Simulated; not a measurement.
# Charge state −2 of Rb_Al in AlN (F-43m)

How does the lattice of AlN (F-43m) respond to Rb_Al at charge −2, and which states lie at the filling edge? The model is a cell of 54 host atoms with 1 Al taken out and 1 Rb put in.

Method: plane-wave PAW DFT, r2SCAN; relaxation and single points of a defect supercell at fixed charge in a uniform background.

## (1) Starting point

The cell holds 54 atoms: 26 Al, 27 N and 1 Rb. Its edges and angles: a = 9.269 Å, b = 9.269 Å, c = 9.269 Å, α = 60.0°, β = 60.0°, γ = 60.0°. It derives from AlN (space group F-43m). Nearest the centre at fractional (0.333, 0.667, 0.667): Rb35 at 0.00 Å, N34 at 1.89 Å, N30 at 1.89 Å, N18 at 1.89 Å, N36 at 1.89 Å, Al23 at 3.09 Å, Al31 at 3.09 Å, Al5 at 3.09 Å. The cell carries charge −2.

Coordinates:

```xyz
54
Lattice="0.0000 6.5542 6.5542 6.5542 0.0000 6.5542 6.5542 6.5542 0.0000" Properties=species:S:1:pos:R:3 pbc="T T T"
Al    0.0000    0.0000    0.0000
N     1.0924    1.0924    1.0924
Al    2.1847    2.1847    0.0000
N     3.2771    3.2771    1.0924
Al    4.3695    4.3695    0.0000
N     5.4618    5.4618    1.0924
Al    2.1847    0.0000    2.1847
N     3.2771    1.0924    3.2771
Al    4.3695    2.1847    2.1847
N     5.4618    3.2771    3.2771
Al    6.5542    4.3695    2.1847
N     7.6466    5.4618    3.2771
Al    4.3695    0.0000    4.3695
N     5.4618    1.0924    5.4618
Al    6.5542    2.1847    4.3695
N     7.6466    3.2771    5.4618
Al    8.7389    4.3695    4.3695
N     9.8313    5.4618    5.4618
Al    0.0000    2.1847    2.1847
N     1.0924    3.2771    3.2771
Al    2.1847    4.3695    2.1847
N     3.2771    5.4618    3.2771
Al    4.3695    6.5542    2.1847
N     5.4618    7.6466    3.2771
Al    2.1847    2.1847    4.3695
N     3.2771    3.2771    5.4618
Al    4.3695    4.3695    4.3695
N     5.4618    5.4618    5.4618
Al    6.5542    6.5542    4.3695
N     7.6466    7.6466    5.4618
Al    4.3695    2.1847    6.5542
N     5.4618    3.2771    7.6466
Al    6.5542    4.3695    6.5542
N     7.6466    5.4618    7.6466
Rb    8.7389    6.5542    6.5542
N     9.8313    7.6466    7.6466
Al    0.0000    4.3695    4.3695
N     1.0924    5.4618    5.4618
Al    2.1847    6.5542    4.3695
N     3.2771    7.6466    5.4618
Al    4.3695    8.7389    4.3695
N     5.4618    9.8313    5.4618
Al    2.1847    4.3695    6.5542
N     3.2771    5.4618    7.6466
Al    4.3695    6.5542    6.5542
N     5.4618    7.6466    7.6466
Al    6.5542    8.7389    6.5542
N     7.6466    9.8313    7.6466
Al    4.3695    4.3695    8.7389
N     5.4618    5.4618    9.8313
Al    6.5542    6.5542    8.7389
N     7.6466    7.6466    9.8313
Al    8.7389    8.7389    8.7389
N     9.8313    9.8313    9.8313
```

The host's dielectric constants go in as inputs: 4.64 for the electrons alone, 8.51 with the ions, computed on the host (DFPT, PBEsol, on the r2SCAN cell), and a cell off the functional's own equilibrium shifts the ionic part.

The cell's shortest repeat is 9.3 Å.

## (2) Relaxation, r2SCAN

Random displacements of about 0.05 Å break the site symmetry at the start, so that the relaxation can reach a distorted minimum if there is one. Forces are taken at one point at (¼, ¼, ¼). The cell holds 2 electrons more than the neutral one, with a uniform background that keeps it neutral on the whole.

qm2.relax/input.yaml reads:

```yaml
crystal:
  lattice:
    - [0.0, 6.55418986, 6.55418986]
    - [6.55418986, 0.0, 6.55418986]
    - [6.55418986, 6.55418986, 0.0]
  atoms:
    - { symbol: Al, position: [0.0, 0.0, 0.0] }
    - { symbol: "N", position: [0.08333333, 0.08333333, 0.08333333] }
    - { symbol: Al, position: [0.0, 0.0, 0.33333333] }
    - { symbol: "N", position: [0.08333333, 0.08333333, 0.41666667] }
    - { symbol: Al, position: [0.0, 0.0, 0.66666667] }
    - { symbol: "N", position: [0.08333333, 0.08333333, 0.75] }
    - { symbol: Al, position: [0.0, 0.33333333, 0.0] }
    - { symbol: "N", position: [0.08333333, 0.41666667, 0.08333333] }
    - { symbol: Al, position: [0.0, 0.33333333, 0.33333333] }
    - { symbol: "N", position: [0.08333333, 0.41666667, 0.41666667] }
    - { symbol: Al, position: [0.0, 0.33333333, 0.66666667] }
    - { symbol: "N", position: [0.08333333, 0.41666667, 0.75] }
    - { symbol: Al, position: [0.0, 0.66666667, 0.0] }
    - { symbol: "N", position: [0.08333333, 0.75, 0.08333333] }
    - { symbol: Al, position: [0.0, 0.66666667, 0.33333333] }
    - { symbol: "N", position: [0.08333333, 0.75, 0.41666667] }
    - { symbol: Al, position: [0.0, 0.66666667, 0.66666667] }
    - { symbol: "N", position: [0.08333333, 0.75, 0.75] }
    - { symbol: Al, position: [0.33333333, 0.0, 0.0] }
    - { symbol: "N", position: [0.41666667, 0.08333333, 0.08333333] }
    - { symbol: Al, position: [0.33333333, 0.0, 0.33333333] }
    - { symbol: "N", position: [0.41666667, 0.08333333, 0.41666667] }
    - { symbol: Al, position: [0.33333333, 0.0, 0.66666667] }
    - { symbol: "N", position: [0.41666667, 0.08333333, 0.75] }
    - { symbol: Al, position: [0.33333333, 0.33333333, 0.0] }
    - { symbol: "N", position: [0.41666667, 0.41666667, 0.08333333] }
    - { symbol: Al, position: [0.33333333, 0.33333333, 0.33333333] }
    - { symbol: "N", position: [0.41666667, 0.41666667, 0.41666667] }
    - { symbol: Al, position: [0.33333333, 0.33333333, 0.66666667] }
    - { symbol: "N", position: [0.41666667, 0.41666667, 0.75] }
    - { symbol: Al, position: [0.33333333, 0.66666667, 0.0] }
    - { symbol: "N", position: [0.41666667, 0.75, 0.08333333] }
    - { symbol: Al, position: [0.33333333, 0.66666667, 0.33333333] }
    - { symbol: "N", position: [0.41666667, 0.75, 0.41666667] }
    - { symbol: Rb, position: [0.33333333, 0.66666667, 0.66666667] }
    - { symbol: "N", position: [0.41666667, 0.75, 0.75] }
    - { symbol: Al, position: [0.66666667, 0.0, 0.0] }
    - { symbol: "N", position: [0.75, 0.08333333, 0.08333333] }
    - { symbol: Al, position: [0.66666667, 0.0, 0.33333333] }
    - { symbol: "N", position: [0.75, 0.08333333, 0.41666667] }
    - { symbol: Al, position: [0.66666667, 0.0, 0.66666667] }
    - { symbol: "N", position: [0.75, 0.08333333, 0.75] }
    - { symbol: Al, position: [0.66666667, 0.33333333, 0.0] }
    - { symbol: "N", position: [0.75, 0.41666667, 0.08333333] }
    - { symbol: Al, position: [0.66666667, 0.33333333, 0.33333333] }
    - { symbol: "N", position: [0.75, 0.41666667, 0.41666667] }
    - { symbol: Al, position: [0.66666667, 0.33333333, 0.66666667] }
    - { symbol: "N", position: [0.75, 0.41666667, 0.75] }
    - { symbol: Al, position: [0.66666667, 0.66666667, 0.0] }
    - { symbol: "N", position: [0.75, 0.75, 0.08333333] }
    - { symbol: Al, position: [0.66666667, 0.66666667, 0.33333333] }
    - { symbol: "N", position: [0.75, 0.75, 0.41666667] }
    - { symbol: Al, position: [0.66666667, 0.66666667, 0.66666667] }
    - { symbol: "N", position: [0.75, 0.75, 0.75] }
  host:
    repeats: [3, 3, 3]
    atoms:
      - { symbol: Al, position: [0.0, 0.0, 0.0] }
      - { symbol: "N", position: [0.25, 0.25, 0.25] }
total_charge: -2
basis:
  ecutwfc: 500
  xc_grid: 2
hamiltonian:
  xc: r2scan
  pseudopotentials: { kind: paw, paw: { folder: soft_1 } }
kpoints:
  mp_grid: { grid: [1, 1, 1], shift: [0.25, 0.25, 0.25] }
scf:
  occupations: { method: fixed }
  max_iter: 80
output:
  forces: true
  charged_corrections:
    epsilon: 4.64
    static_epsilon: 8.51
    defect_position: [0.333333, 0.666667, 0.666667]
relax:
  f_tol: 0.02
  max_steps: 80
  random_displacement: { amplitude: 0.05, seed: 6610 }
checkpoint:
  write: "../qm2.relax.run"
  compress: false
  write_wavefunctions: true
  write_every: 100000
```

The run is started by

```console
$ dft run input.yaml --threads 4 --pin off --max-ram 7536MiB --backend cpu --events-out ev --progress --plain --runs-dir out
```

Numbers of over 12 decimals in the logs are rounded to 6 here.

The log of the run:

```text
[... repeated set-up lines and file paths are left out, and long positions are rounded to six places ...]
Engine: dft, aarch64-unknown-linux-gnu
Pseudopotentials: kind: paw
Pseudopotential: Al, paw, valence charge 3, recommended cutoff 500 eV (meta_gga), soft_1/Al.paw
Pseudopotential: N, paw, valence charge 5, recommended cutoff 500 eV (meta_gga), soft_1/N.paw
Pseudopotential: Rb, paw, valence charge 9, recommended cutoff 500 eV (meta_gga), soft_1/Rb.paw
Functional definition: r2SCAN
  parameter k0 = 0.174
  parameter k1 = 0.065
  parameter a1 = 4.9479
  exchange = r2scan_x(k0 = k0, k1 = k1, a1 = a1)
  correlation = r2scan_c
Crystal: 54 atoms, lattice volume = 563.102 Å³
Basis set: ecut = 500 eV, 14331 PW (Γ), exchange–correlation on 144×144×144 points (8 copies of the dense FFT grid, shifted against one another)
Bands: 166, of which v1, the nominal top of the filled ones, is band 112 counted from 1 (111 counted from 0)
Symmetry: 1 space group operations
k-points: 1
Non-local potential: Al, projectors of the file, l = 0: 2, l = 1: 2, l = 2: 1
Non-local potential: N, projectors of the file, l = 0: 2, l = 1: 2, l = 2: 1
Non-local potential: Rb, projectors of the file, l = 0: 3, l = 1: 2, l = 2: 2
PAW form: soft (Blöchl's): semilocal exchange-correlation on the pseudo side does not see the compensation charge
PAW frozen core: Al, regenerated for the run's functional (the file was generated under x = pbe(κ = 0.804, μ = 0.219515), c = pbe(β = 0.066725))
PAW frozen core: N, regenerated for the run's functional (the file was generated under x = pbe(κ = 0.804, μ = 0.219515), c = pbe(β = 0.066725))
PAW frozen core: Rb, regenerated for the run's functional (the file was generated under x = pbe(κ = 0.804, μ = 0.219515), c = pbe(β = 0.066725))
PAW one-centre angular grid: Al, 302 points (default); XC on 160 Gauss nodes
PAW one-centre angular grid: N, 302 points (default); XC on 160 Gauss nodes
PAW one-centre angular grid: Rb, 302 points (default); XC on 160 Gauss nodes
Initial density: superposition of atomic densities (chi_scale 0.1, normalization cell, long waves kept (reshape's long-wave potential 0.11 eV rms))
Initial wavefunctions: pseudopotential atomic-orbital guess
Functional: x = r2scan, c = r2scan; τ floored in thin density (d = 2e-4 eV/Å³)
SCF iter   1: F=—  HF=-27792.972316 eV  |F-HF|=—  |Δ(HF+E_count)|=         —  Δρ=1.30e-1  dr2=1.33e2  dr2_τ=1.48e1  ethr=3.10e-3  ⟨swp⟩=5.0  Hψ=574  notcnv=0  defer=50
preconditioner: auto → Resta (q_TF=auto, 2.340 Å⁻¹)  ε∞=3.3  [insulator: Δε(μ)=4.813 eV  Ē_g=15.240 eV  n_scr=112 (ndim 8)  ℏωp=23.3 eV  f_vac=0.000  ε∞_Penn≈3.3]
SCF iter   2: F=—  HF=-27762.144794 eV  |F-HF|=—  |Δ(HF+E_count)|=    3.08e1  Δρ=4.76e-2  dr2=1.05e1  dr2_τ=2.71e0  ethr=3.10e-3  ⟨swp⟩=3.0  Hψ=298  notcnv=0  defer=50
SCF iter   3: F=—  HF=-27763.907170 eV  |F-HF|=—  |Δ(HF+E_count)|=    1.76e0  Δρ=2.36e-2  dr2=2.11e0  dr2_τ=1.31e-1  ethr=3.10e-3  ⟨swp⟩=3.0  Hψ=278  notcnv=0  defer=50
SCF iter   4: F=—  HF=-27764.159291 eV  |F-HF|=—  |Δ(HF+E_count)|=   2.52e-1  Δρ=3.73e-3  dr2=6.72e-2  dr2_τ=1.61e-2  ethr=9.43e-4  ⟨swp⟩=3.0  Hψ=278  notcnv=0  defer=50
SCF iter   5: F=—  HF=-27764.163819 eV  |F-HF|=—  |Δ(HF+E_count)|=   4.53e-3  Δρ=1.71e-3  dr2=2.05e-2  dr2_τ=2.76e-3  ethr=3.00e-5  ⟨swp⟩=2.0  Hψ=224  notcnv=0  defer=52
SCF iter   6: F=—  HF=-27764.161191 eV  |F-HF|=—  |Δ(HF+E_count)|=   2.63e-3  Δρ=4.66e-4  dr2=8.50e-4  dr2_τ=7.84e-5  ethr=9.13e-6  ⟨swp⟩=2.0  Hψ=203  notcnv=0  defer=52
SCF iter   7: F=—  HF=-27764.161545 eV  |F-HF|=—  |Δ(HF+E_count)|=   3.54e-4  Δρ=1.32e-4  dr2=9.11e-5  dr2_τ=1.06e-5  ethr=3.80e-7  ⟨swp⟩=2.0  Hψ=253  notcnv=0  defer=52
SCF iter   8: F=—  HF=-27764.161559 eV  |F-HF|=—  |Δ(HF+E_count)|=   1.45e-5  Δρ=4.42e-5  dr2=1.14e-5  dr2_τ=1.64e-6  ethr=4.46e-9  ⟨swp⟩=5.0  Hψ=510  notcnv=0
SCF iter   9: F=-27764.161559 eV  HF=-27764.161560 eV  |F-HF|=2.00e-7  |Δ(HF+E_count)|=   4.85e-7  Δρ=1.02e-5  dr2=5.75e-7  dr2_τ=8.42e-8  ethr=4.46e-9  ⟨swp⟩=4.0  Hψ=398  notcnv=0
SCF 1 converged in 9 iterations: F = -27764.161559 eV  dr2 = 5.75e-7
  greatest PAW one-centre occupation: 0.984 electrons in one spin orbital (limit 2), on the Rb atom at site 34 (counted from 0), in its partial waves of l = 0
relax step   1: F+E_penalty+E_count = -27764.16155947 eV  Δ(F+E_penalty+E_count) = +0.000e0 eV  max|allowed force component| = 7.482e0 eV/Å  Δτ_max = 0.0000 Å  (9 SCF iters, dr2 threshold 1.00e-5 eV, accepted)
[... the SCF cycles and remarks between the steps are left out from here to the last step ...]
relax step   2: F+E_penalty+E_count = -27771.12239116 eV  Δ(F+E_penalty+E_count) = -6.961e0 eV  max|allowed force component| = 3.734e0 eV/Å  Δτ_max = 0.1980 Å  (6 SCF iters, dr2 threshold 1.00e-4 eV, accepted)
relax step   3: F+E_penalty+E_count = -27773.92741619 eV  Δ(F+E_penalty+E_count) = -2.805e0 eV  max|allowed force component| = 5.970e-1 eV/Å  Δτ_max = 0.1960 Å  (6 SCF iters, dr2 threshold 1.00e-4 eV, accepted)
relax step   4: F+E_penalty+E_count = -27773.89198675 eV  Δ(F+E_penalty+E_count) = +3.543e-2 eV  max|allowed force component| = 9.904e-1 eV/Å  Δτ_max = 0.2000 Å  (6 SCF iters, dr2 threshold 2.23e-5 eV, rejected (line search))
relax step   5: F+E_penalty+E_count = -27774.08183888 eV  Δ(F+E_penalty+E_count) = -1.544e-1 eV  max|allowed force component| = 1.851e-1 eV/Å  Δτ_max = 0.0632 Å  (8 SCF iters, accepted)
relax step   6: F+E_penalty+E_count = -27774.09158994 eV  Δ(F+E_penalty+E_count) = -9.751e-3 eV  max|allowed force component| = 9.352e-2 eV/Å  Δτ_max = 0.0107 Å  (5 SCF iters, dr2 threshold 2.14e-6 eV, accepted)
relax step   7: F+E_penalty+E_count = -27774.09164577 eV  Δ(F+E_penalty+E_count) = -5.582e-5 eV  max|allowed force component| = 1.285e-1 eV/Å  Δτ_max = 0.0251 Å  (5 SCF iters, dr2 threshold 8.41e-7 eV, accepted)
relax step   8: F+E_penalty+E_count = -27774.09369174 eV  Δ(F+E_penalty+E_count) = -2.046e-3 eV  max|allowed force component| = 1.447e-2 eV/Å  Δτ_max = 0.0189 Å  (4 SCF iters, dr2 threshold 4.21e-6 eV, accepted)
iter 1 solved again at ethr=1.46e-9 eV; its pass at ethr=3.10e-3 eV (dr2=3.27e-6 eV) is discarded
SCF iter   1: F=—  HF=-27774.093691 eV  |F-HF|=—  |Δ(HF+E_count)|=         —  Δρ=2.83e-5  dr2=3.27e-6  dr2_τ=4.03e-7  ethr=1.46e-9  ⟨swp⟩=1.0  Hψ=391  notcnv=0  defer=50
SCF iter   2: F=—  HF=-27774.093692 eV  |F-HF|=—  |Δ(HF+E_count)|=   9.51e-7  Δρ=1.57e-5  dr2=1.05e-6  dr2_τ=6.16e-8  ethr=1.46e-9  ⟨swp⟩=2.0  Hψ=202  notcnv=0  defer=50
SCF iter   3: F=—  HF=-27774.093692 eV  |F-HF|=—  |Δ(HF+E_count)|=   5.40e-7  Δρ=6.46e-6  dr2=2.16e-7  dr2_τ=3.67e-8  ethr=4.68e-10  ⟨swp⟩=2.0  Hψ=228  notcnv=0  defer=50
SCF iter   4: F=-27774.093692 eV  HF=-27774.093692 eV  |F-HF|=5.71e-10  |Δ(HF+E_count)|=   1.56e-8  Δρ=7.42e-7  dr2=2.46e-9  dr2_τ=1.45e-10  ethr=4.46e-11  ⟨swp⟩=4.0  Hψ=478  notcnv=0
SCF 9 converged in 4 iterations: F = -27774.093692 eV  dr2 = 2.46e-9
relax step   9: F+E_penalty+E_count = -27774.09369247 eV  Δ(F+E_penalty+E_count) = -7.320e-7 eV  max|allowed force component| = 1.343e-2 eV/Å  Δτ_max = 0.0000 Å  (4 SCF iters, accepted)
NSCF: frozen V_eff on 1 k-points
the band table was solved once a step of the walk had ended and its energy, with any forces and stress, was formed, with the checks that follow a solve (938 applications of the Hamiltonian). They found nothing against the state; [...]
iter 1 solved again at ethr=1.10e-12 eV; its pass at ethr=3.10e-3 eV (dr2=2.47e-9 eV) is discarded
SCF iter   1: F=—  HF=-27774.093692 eV  |F-HF|=—  |Δ(HF+E_count)|=         —  Δρ=7.42e-7  dr2=2.46e-9  dr2_τ=1.45e-10  ethr=1.10e-12  ⟨swp⟩=2.0  Hψ=552  notcnv=0
SCF iter   2: F=-27774.093692 eV  HF=-27774.093692 eV  |F-HF|=2.95e-10  |Δ(HF+E_count)|=  6.55e-10  Δρ=4.21e-7  dr2=8.42e-10  dr2_τ=2.71e-11  ethr=1.10e-12  ⟨swp⟩=2.0  Hψ=282  notcnv=0
SCF 10 converged in 2 iterations: F = -27774.093692 eV  dr2 = 8.42e-10
NSCF: frozen V_eff on 1 k-points
the band table was solved once a step of the walk had ended and its energy, with any forces and stress, was formed, with the checks that follow a solve (636 applications of the Hamiltonian). They found nothing against the state; [...]
SCF converged after 2 iterations
Free energy (F): -27774.093692 eV
Harris-Foulkes:  -27774.093692 eV  (|F-HF|=2.95e-10)
Internal energy: -27774.093692 eV  (E = F + TS)
E sigma→0 (E₀):  -27774.093692 eV
Fermi energy:    8.935278 eV
--- Per-component energies (eV) ---
  E_band       = 349.434890
  E_kinetic    = 4487.908098
  E_local      = -6081.009484  (includes V_loc(G=0)·N_el)
  E_nonlocal   = 1367.721322
  E_hartree    = 2220.374567
  E_xc         = -2711.246937
  E_vxc        = -3332.013810  (∫ρ·V_xc dr)
  E_paw        = -18506.643778  (= ΣΔE_a)
  E_vpaw       = -711.170571  (= ΣTr[D̂ρ^β])
  E_aug_tail   = -0.000111  (compensation charges beyond the density's cutoff)
  E_vtau       = 177.250303  (kinetic-family band-sum trace: ∫τ·v_τ [+ j·A + Jᵃ·Aᵃ] dr)
  E_ewald      = -8548.689381
  E_core_change = -2.507988  (= ΣΔE_core)
  E_smearing   = -0.000000  (= −TS)
  E_closure    = -0.000000  (closes the sum)
  E_deformation_potential = -35.226358  (in the stress; not in F)
  Σ components = -27774.093692   (vs F -27774.093692, Δ=0.00e0)
--- Forces (eV/Å), atoms counted from 1 ---
  atom   1  Al    -0.00124556    -0.00329661    -0.00065923
  atom   2  N      0.00279426     0.00194669     0.00101072
  [... 2 atoms left out ...]
  atom   5  Al    -0.00163328     0.00079948     0.00000566
  [... 7 atoms left out ...]
  atom  13  Al    -0.00163838     0.00011567    -0.00027501
  [... 4 atoms left out ...]
  atom  18  N      0.00510128     0.00016256     0.00349152
  [... 4 atoms left out ...]
  atom  23  Al    -0.00575001    -0.00201814    -0.00377038
  [... 6 atoms left out ...]
  atom  30  N     -0.00387653     0.00930872    -0.00758402
  atom  31  Al    -0.00453960    -0.00527074    -0.00084202
  [... 2 atoms left out ...]
  atom  34  N      0.00031558    -0.00343145     0.00716468
  atom  35  Rb     0.01348073     0.00328790     0.01172106
  atom  36  N     -0.00150916    -0.00608864    -0.00763677
  [... 16 atoms left out ...]
  atom  53  Al    -0.00377904    -0.00252369    -0.00232315
  [... 1 atom left out ...]
  max |Σ_I F_I| component: 3.94e-3 eV/Å
--- Charged-cell corrections in eV (Makov–Payne, q = -2.000 e, ε = 8.510) ---
  F (periodic)     = -27774.093692  (uncorrected; the corrections below are reported, never added to it)
  E_corr1          = +1.183667  (monopole, q²α_M/2εL)
  F Makov-Payne    = -27772.910026  (F + E_corr1; no measured alignment; for a localised charge, not one spread in a band: unchecked)
  no potential alignment in this run, which stands beside a crystal: run the host's input off dft write-host-input, and read the two finished runs by dft place-levels (neither reads a slab, a wire or a sheet, whose cell leaves a vacuum)
--- Band table (eV) ---
  k-point 0: bands = ["-17.0665", "-8.7706", "-8.0455", "-7.6553", [... 158 left out ...] "18.6000", "18.6603", "18.6604", "18.7588"]
--- Relaxed structure (9 steps of the walk, 8 accepted, 0 SCFs on fresh bases) ---
  F+E_penalty+E_count = -27774.09369247 eV   max|allowed force component| = 1.343e-2 eV/Å
  atoms:
    - { symbol: Al, position: [0.000611, -0.001096, -0.000914] }
    - { symbol: N, position: [0.083428, 0.083408, 0.083559] }
    [... 2 atoms left out ...]
    - { symbol: Al, position: [-0.006042, 0.000574, 0.669560] }
    [... 7 atoms left out ...]
    - { symbol: Al, position: [-0.006038, 0.669391, 0.000761] }
    [... 4 atoms left out ...]
    - { symbol: N, position: [0.023881, 0.770223, 0.770427] }
    [... 4 atoms left out ...]
    - { symbol: Al, position: [0.335926, -0.000413, 0.669299] }
    [... 6 atoms left out ...]
    - { symbol: N, position: [0.436987, 0.357337, 0.770329] }
    - { symbol: Al, position: [0.335941, 0.669112, -0.000233] }
    [... 2 atoms left out ...]
    - { symbol: N, position: [0.436987, 0.770155, 0.357497] }
    - { symbol: Rb, position: [0.331490, 0.664855, 0.665084] }
    - { symbol: N, position: [0.435509, 0.768674, 0.768847] }
    [... 16 atoms left out ...]
    - { symbol: Al, position: [0.666383, 0.669111, 0.669283] }
    [... 1 atom left out ...]
```

The job ended after 58 s (4 threads of Arm Neoverse V2, shared host; peak memory 1.2 GiB; 3.7 min of CPU time).

The steps of the relaxation:

```tsv
step	energy less that of the first step (eV)	largest force component (eV/Å)
1	0.0000	7.4818
2	-6.9608	3.7344
3	-9.7659	0.5970
4	-9.7304	0.9904
5	-9.9203	0.1851
6	-9.9300	0.0935
7	-9.9301	0.1285
8	-9.9321	0.0145
9	-9.9321	0.0134
```

Relaxation step 4 was tried and not accepted.

The atoms that moved most (Å, from the sites as typed, ahead of the random displacement):

```tsv
atom	dx	dy	dz	length
N18	0.266	-0.257	-0.257	0.450
N34	-0.256	-0.255	0.266	0.448
N30	-0.256	0.266	-0.255	0.448
N36	0.246	0.246	0.246	0.426
Al17	0.042	-0.023	-0.023	0.053
Al33	-0.023	-0.022	0.042	0.053
Al29	-0.022	0.042	-0.022	0.052
Al5	0.023	-0.021	-0.036	0.047
```

The largest force component ends at 0.0134 eV/Å, within the tolerance of 0.02 eV/Å. The energy fell by 9.93 eV, counted from the randomly displaced start.

Neighbours of Rb35 at the end:

```tsv
atom	distance (Å)
N30	2.328
N34	2.328
N18	2.328
N36	2.358
Al17	3.090
Al29	3.090
Al33	3.090
Al13	3.120
Al5	3.120
Al25	3.120
Al21	3.121
Al47	3.121
Al51	3.122
Al31	3.143
Al23	3.143
Al53	3.144
```

(Part 1 of 2 ends here.)

[Logs are printed without paths, hosts, clocks, repeated set-up lines and the standing remarks that a program may print on its own settings, such as how far it seeks lower states.]

[Hosts, paths, dates, database ids (printed as entryN), source tags and the programs' standing remarks are cut or masked in the printed files.]

[A defect's name tells the site on which it was built; relaxed atoms can leave that site.]

[For some hosts the program warned that the k-mesh of the response run may be too coarse for force constants and the static dielectric constant; such warnings are not shown here.]
